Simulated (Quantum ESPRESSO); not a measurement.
The infrared spectrum computed for CaF2 (Fluorite), space group Fm-3m.

Method: DFT LDA, scalar-relativistic, plane waves, PseudoDojo norm-conserving pseudopotentials (Quantum ESPRESSO 7.5). Run with cutoff 92 Ry, 8×8×8 k-mesh, fixed occupations, acoustic sum rule “simple”.

Degenerate modes summed, no LO-TO term. Infrared lines, with heights relative to the strongest:

```tsv
position (cm⁻¹)	lines merged	label	IR intensity, relative
279	3	T1u	100
340	3	T2g	0.0
```

What does this show?

3 atoms give 6 optical modes at Γ; symmetry groups them and decides which can show, and 1 distinct line is stronger than 1 % of the strongest. The crystal has an inversion centre, so only odd (u) modes absorb infrared light. The strongest infrared line lies at 279 cm⁻¹ (T1u).

Measured cost of this study's runs, whether or not they are used above (LDA, CaF2, 3 atoms, k-mesh 8×8×8, cutoff 92 Ry), on shared hosts:

| program | run | hardware | wall time |
| --- | --- | --- | --- |
| Quantum ESPRESSO's pw.x | SCF | 4 MPI ranks of Arm Neoverse V1 | 14 s |
| Quantum ESPRESSO's ph.x | phonons by linear response | 4 MPI ranks of Arm Neoverse V1 | 4.4 min |
| Quantum ESPRESSO's dynmat.x | zone-centre modes, IR and Raman | 1 thread of Arm Neoverse V1 | 0.45 s |

Each time is that of one step. Some steps read the files of earlier runs, which need not all be listed here.

[Host names and launcher messages were left out of these logs when they were recorded.]

[Logs are printed without paths, hosts, clocks, repeated set-up lines and the standing remarks that a program may print on its own settings, such as how far it seeks lower states.]

[Hosts, paths, dates, database ids (printed as entryN), source tags and the programs' standing remarks are cut or masked in the printed files.]
